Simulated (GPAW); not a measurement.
## Magnetic state of NdSbTe from several starts

Does NdSbTe prefer parallel or opposed moments, or none?

Program: GPAW 26.7.0. Level of theory: PBE with U = 6 eV on Nd f; plane waves with GPAW's PAW setups, scalar-relativistic. Results are calculated unless marked as measured.

### Step 1. The starting structure

Symmetry: P4/nmm, No. 129, tetragonal system. Conventional cell: a = 4.343 Å, b = 4.343 Å, c = 9.599 Å, α = 90.00°, β = 90.00°, γ = 90.00°. Nearest to Nd lie 5 Te at 3.22 to 3.36 Å and 4 Sb at 3.42 Å. Sb has 4 Sb at 3.07 Å and 4 Nd at 3.42 Å nearest. Nearest to Te lie 5 Nd at 3.22 to 3.36 Å. Farther neighbours and most contacts between anions are not listed.

The cell comes from a database of computed structures and need not be the stable phase.

### Step 2. Order 1, typed as ferro ++

The parallel start comes first: it fits the smallest cell, keeps the most symmetry and shows whether parallel moments form. A Hubbard term is added for the open shell, at a value in common use.

The input, order1.py:

```python
import json
import numpy as np
from ase import Atoms
from ase.parallel import paropen, parprint
from gpaw import GPAW

atoms = Atoms(['Nd', 'Nd', 'Sb', 'Sb', 'Te', 'Te'],
    cell=[[4.34256079, 0.0, 0.0],
         [0.0, 4.34256079, 0.0],
         [0.0, 0.0, 9.59876622]],
    scaled_positions=[[0.0, 0.5, 0.72527875],
         [0.5, 0.0, 0.27472125],
         [0.0, 0.0, 0.0],
         [0.5, 0.5, 0.0],
         [0.0, 0.5, 0.37531027],
         [0.5, 0.0, 0.62468973]],
    pbc=True,
    magmoms=[3.0, 3.0, 0.0, 0.0, 0.0, 0.0])
atoms.calc = GPAW(mode={'name': 'pw', 'ecut': 700},
    xc='PBE',
    kpts={'size': (6, 6, 4), 'gamma': True},
    occupations={'name': 'fermi-dirac', 'width': 0.05},
    convergence={'density': 1e-05, 'energy': 1e-05},
    maxiter=200,
    setups={'Nd': ':f,6.0'},
    txt='order1.txt')
e = atoms.get_potential_energy(force_consistent=True)
res = {'free_energy': e, 'energy_sigma0': atoms.get_potential_energy(), 'fermi_energy': atoms.calc.get_fermi_level()}
res['moments'] = atoms.get_magnetic_moments().tolist()
res['total'] = atoms.get_magnetic_moment()
parprint('site moments (muB):', np.round(res['moments'], 3))
parprint(f"total moment: {res['total']:.3f} muB")
parprint(f'free energy: {e:.6f} eV')
atoms.calc.write('order1.gpw')
with paropen('results.json', 'w') as f:
    json.dump(res, f)
```

On the command line:

```
$ OMP_NUM_THREADS=1 mpirun -n 2 gpaw python order1.py > order1.log
```

Numbers of over 12 decimals in the logs are rounded to 6 here.

The log of the run:

```text
site moments (muB): [ 2.976  2.976 -0.015 -0.015 -0.031 -0.031]
total moment: 6.040 muB
free energy: -30.980570 eV

--- order1.txt ---
Input parameters:
  mode=PW(ecut=700),
  convergence={'density': 1e-05, 'energy': 1e-05},
  kpts=MonkhorstPack(size=(6, 6, 4), gamma=True),
  maxiter=200,
  occupations=Occupations(name='fermi-dirac', width=0.05),
  setups={'Nd': ':f,6.0'},
  xc=XC(name='PBE')

Diagonalizing LCAO Hamiltonian
Converting LCAO to pw mode
    .----------.
   /|          |
  / |          |
 *  |          |
 |  |          |
 |Nd|          |
 |  |          |
 |  |          |
 |  | Te       |
 |Te|          |
 |  |          |
 |  |          |
 |  .-Nd-------.
 | /          /
 |/     Sb   /
 Sb---------*

Atoms  # Å, Bohr magnetons
|   | symbol |        x |        y |        z |    initial magnetic moments |
|---|--------|----------|----------|----------|-----------------------------|
| 0 |     Nd | 0.000000 | 2.171280 | 6.961781 | ( 0.0000,  0.0000,  3.0000) |
| 1 |     Nd | 2.171280 | 0.000000 | 2.636985 | ( 0.0000,  0.0000,  3.0000) |
| 2 |     Sb | 0.000000 | 0.000000 | 0.000000 | ( 0.0000,  0.0000,  0.0000) |
| 3 |     Sb | 2.171280 | 2.171280 | 0.000000 | ( 0.0000,  0.0000,  0.0000) |
| 4 |     Te | 0.000000 | 2.171280 | 3.602516 | ( 0.0000,  0.0000,  0.0000) |
| 5 |     Te | 2.171280 | 0.000000 | 5.996251 | ( 0.0000,  0.0000,  0.0000) |

Unit cell  # Å
| periodic |        x |        y |        z |  lengths |    angles |
|----------|----------|----------|----------|----------|-----------|
|      yes | 4.342561 | 0.000000 | 0.000000 | 4.342561 | 90.000000 |
|      yes | 0.000000 | 4.342561 | 0.000000 | 4.342561 | 90.000000 |
|      yes | 0.000000 | 0.000000 | 9.598766 | 9.598766 | 90.000000 |

Number of symmetries: 8

BZ-sampling:
  Number of BZ points: 144
  Number of IBZ points: 30

  Monkhorst-Pack size: [6, 6, 4]
  Monkhorst-Pack shift: [0.083333, 0.083333, 0.125]

K-points  # in reciprocal-cell coordinates
|     |                                coordinates |     weight |
|-----|--------------------------------------------|------------|
|   0 | (  0.00000000,   0.00000000,   0.00000000) | 0.00694444 |
|   1 | (  0.00000000,   0.00000000,   0.25000000) | 0.01388889 |
|   2 | (  0.00000000,   0.00000000,   0.50000000) | 0.00694444 |
|   3 | (  0.16666667,   0.00000000,   0.00000000) | 0.02777778 |
|   4 | (  0.16666667,   0.00000000,   0.25000000) | 0.05555556 |
|   5 | (  0.16666667,   0.00000000,   0.50000000) | 0.02777778 |
|   6 | (  0.16666667,   0.16666667,   0.00000000) | 0.02777778 |
|   7 | (  0.16666667,   0.16666667,   0.25000000) | 0.05555556 |
|   8 | (  0.16666667,   0.16666667,   0.50000000) | 0.02777778 |
|   9 | (  0.33333333,   0.00000000,   0.00000000) | 0.02777778 |
| ... |                                            |            |
|  29 | (  0.50000000,   0.50000000,   0.50000000) | 0.00694444 |

Plane wave coefficients: 7653
Cutoff: 700.0 eV

Spin-components: 2 (collinear spins)
Bands:           50
Projectors:      38
Spin-degeneracy: 1
Datatype:        complex128

Parallelization:
  kpt:    2
  domain: 1
  band:   1

Density:
  Valence electrons: 70.0
  Components: 2
  Grid points: [27 27 60]
  Charge: 0.0  # |e|

Potential:
  Grid points: [27 27 60]

species:
  Nd:
    name:    Neodymium
    Z:       60.0
    valence: 14
    core:    46
    charge:  0.0  # [|e|]
    Hubbard: {U: 6.0,  # eV
              l: 3,
              scale: True}
    compensation charges:
      type: gauss
      rc: 0.35  # [Å]
      lmax: 2
    cutoffs:
      filter: 1.17  # [Å]
      core: 2.04  # [Å]
    projectors
    | kind |    occ | energy [eV] | rcut [Å] |
    |------|--------|-------------|----------|
    |   5s |  2.000 |     -40.464 |    1.164 |
    |   6s |  2.000 |      -3.502 |    1.164 |
    |   5p |  6.000 |     -22.090 |    1.164 |
    |   6p |  0.000 |      -1.232 |    1.164 |
    |   5d |  0.000 |      -1.918 |    1.164 |
    |   4f |  4.000 |      -1.747 |    1.164 |
    |    d |        |      25.294 |    1.164 |
    |    f |        |      25.464 |    1.164 |

    Using partial waves for Nd as LCAO basis

  Sb:
    name:    Antimony
    Z:       51.0
    valence: 15
    core:    36
    charge:  0.0  # [|e|]
    compensation charges:
      type: gauss
      rc: 0.36  # [Å]
      lmax: 2
    cutoffs:
      filter: 2.23  # [Å]
      core: 2.23  # [Å]
    projectors
    | kind |    occ | energy [eV] | rcut [Å] |
    |------|--------|-------------|----------|
    |   5s |  2.000 |     -12.815 |    1.154 |
    |   5p |  3.000 |      -4.830 |    1.233 |
    |   4d | 10.000 |     -33.514 |    1.196 |
    |    s |        |      14.396 |    1.154 |
    |    p |        |      22.381 |    1.233 |
    |    d |        |      -6.303 |    1.196 |

    Using partial waves for Sb as LCAO basis

  Te:
    name:    Tellurium
    Z:       52.0
    valence: 6
    core:    46
    charge:  0.0  # [|e|]
    compensation charges:
      type: gauss
      rc: 0.36  # [Å]
      lmax: 2
    cutoffs:
      filter: 2.09  # [Å]
      core: 3.17  # [Å]
    projectors
    | kind |    occ | energy [eV] | rcut [Å] |
    |------|--------|-------------|----------|
    |   5s |  2.000 |     -15.089 |    1.180 |
    |   5p |  4.000 |      -5.955 |    1.196 |
    |    s |        |      12.123 |    1.180 |
    |    p |        |      21.256 |    1.196 |
    |    d |        |       0.000 |    1.238 |

    Using partial waves for Te as LCAO basis

Reference energy: -1245906.272416  # eV

eigensolver:
  PPCG
  Converge bands: occupied
  niter=2

density mixing:
  MSR1-Mixer
  Pratt-step length: 0.05
  Maximum mixing coefficient: 0.75
  Old densities: 10
  SVD Regularization: 0.005
  Good broyden scale: 1.0
  Trust region scale: 1.0
  Backstep threshold: 4.0
  History deletion threshold: 6.0
  Fourier metric: weight=20.0, sigma=0.015

occupation numbers:
  Fermi-Dirac:
    width: 0.0500  # eV

poisson solver:
  ecut: 5600.0  # eV

xc functional:
  name: PBE with 2 nearest neighbor stencil

convergence criteria:
- Maximum integral of absolute [dens]ity change: 1e-05 electrons / valence electron
- Maximum [total energy] change in last 3 cyles: 1e-05 eV / valence electron
- Maximum integral of absolute [eigenst]ate change: 4e-08 eV^2 / valence electron
maximum number of iterations: 200

SCF iterations
|iter     |      energy | eigst |  dens |  magmom |
|---------|-------------|-------|-------|---------|
|iter:   1|  -37.302462 | +1.05 |       |  +6.0071|
|iter:   2|  -24.024406 | -0.02 | -0.59 |  +5.7926|
|iter:   3|  -22.096684 | -0.25 | -1.02 |  +5.7327|
|iter:   4|  -22.245333 | -0.61 | -1.25 |  +5.7993|
|iter:   5|  -24.435565 | -0.65 | -1.30 |  +5.9179|
|iter:   6|  -28.720053 | -0.72 | -1.43 |  +6.1109|
|iter:   7|  -30.243704 | -1.05 | -1.70 |  +6.1853|
|iter:   8|  -30.723163 | -1.58 | -1.96 |  +6.1859|
|iter:   9|  -30.932669 | -2.16 | -2.17 |  +6.1373|
|iter:  10|  -30.928847 | -2.37 | -2.25 |  +6.0774|
|iter:  11|  -30.909848 | -2.65 | -2.36 |  +6.0474|
|iter:  12|  -30.913825 | -2.47 | -2.53 |  +6.0143|
|iter:  13|  -30.968347 | -2.90 | -2.66 |  +6.0384|
|iter:  14|  -30.974689 | -3.39 | -2.95 |  +6.0428|
|iter:  15|  -30.974324 | -3.56 | -3.17 |  +6.0437|
|iter:  16|  -30.976764 | -3.87 | -3.36 |  +6.0389|
|iter:  17|  -30.976829 | -5.05 | -3.95 |  +6.0396|
|iter:  18|  -30.976834c| -5.73 | -4.37 |  +6.0400|
|iter:  19|  -30.976834c| -6.41 | -4.78 |  +6.0402|
|iter:  20|  -30.976834c| -7.22 | -5.21c|  +6.0402|
|iter:  21|  -30.976834c| -7.54c| -5.55c|  +6.0403|

Converged in 21 steps
Energy contributions relative to reference atoms: (reference = -1245906.272416)

Energy contributions:
  Kinetic:         -89.099714
  Coulomb:          68.264987
  Zero:              5.366707
  External:          0.000000
  Xc:              -15.505080
  Entropy:          -0.007471
  Spinorbit:         0.000000
  ----------------------------
  Free energy:     -30.980570
  Extrapolated:    -30.976834

dipole moment: (-61.046088, -61.046088, -69.335610)  # |e|*Ang

Total magnetic moment: (0.000000, 0.000000, 6.040261)

Local magnetic moments
|        x |        y |         z |
|----------|----------|-----------|
| 0.000000 | 0.000000 |  2.976305 |  # Nd   0
| 0.000000 | 0.000000 |  2.976305 |  # Nd   1
| 0.000000 | 0.000000 | -0.015130 |  # Sb   2
| 0.000000 | 0.000000 | -0.015150 |  # Sb   3
| 0.000000 | 0.000000 | -0.031427 |  # Te   4
| 0.000000 | 0.000000 | -0.031427 |  # Te   5

Fermi level: 7.860
Eigenvalues  # (at kpt = [0.000, 0.000, 0.000])
| band index |      eig [eV] | occ [0-1] |      eig [eV] | occ [0-1] |
|------------|---------------|-----------|---------------|-----------|
|          0 |       -30.426 |     1.000 |       -28.991 |     1.000 |
|        ... |               |           |               |           |
|         27 |         3.153 |     1.000 |         6.180 |     1.000 |
|         28 |         4.192 |     1.000 |         7.263 |     1.000 |
|         29 |         4.712 |     1.000 |         7.532 |     0.999 |
|         30 |         4.977 |     1.000 |         7.532 |     0.999 |
|         31 |         4.977 |     1.000 |         7.853 |     0.535 |
|         32 |         6.199 |     1.000 |         8.417 |     0.000 |
|         33 |         6.199 |     1.000 |         9.562 |     0.000 |
|         34 |         7.083 |     1.000 |        10.312 |     0.000 |
|         35 |         7.426 |     1.000 |        10.312 |     0.000 |
|         36 |         7.426 |     1.000 |        10.558 |     0.000 |
|         37 |         7.786 |     0.814 |        10.564 |     0.000 |
|         38 |         8.115 |     0.006 |        10.737 |     0.000 |
|         39 |         8.723 |     0.000 |        10.816 |     0.000 |
|         40 |         8.897 |     0.000 |        10.931 |     0.000 |
|         41 |         9.015 |     0.000 |        10.931 |     0.000 |
|         42 |         9.033 |     0.000 |        11.177 |     0.000 |
|        ... |               |           |               |           |
|         49 |        10.396 |     0.000 |        11.975 |     0.000 |

No gap
No difference between direct/indirect transitions
```

It took 5.9 min on 2 MPI ranks of Arm Neoverse V2, shared host; peak memory 1 GiB.

Spin moment in the augmentation sphere by atom:

```
atom  spin moment in the augmentation sphere (μB)
 Nd1                                         2.98
 Nd2                                         2.98
 Sb3                                        -0.02
 Sb4                                        -0.02
 Te5                                        -0.03
 Te6                                        -0.03
```

Numbers from this step:

```yaml
magnetization: 6.040 μB
final_state: ferromagnetic
```

After 21 cycles the largest moment stands at 2.98 μB.

(Part 1 of 2 ends here.)

[Logs and program files are shortened in this print: banners, set-up blocks, solver, clock and traceback lines can be left out without a mark of their own.]

[Logs are printed without paths, hosts, clocks, repeated set-up lines and the standing remarks that a program may print on its own settings, such as how far it seeks lower states.]

[Hosts, paths, dates, database ids (printed as entryN), source tags and the programs' standing remarks are cut or masked in the printed files.]

[Where a cell is said to come from a database of computed structures, the database is the Materials Project.]
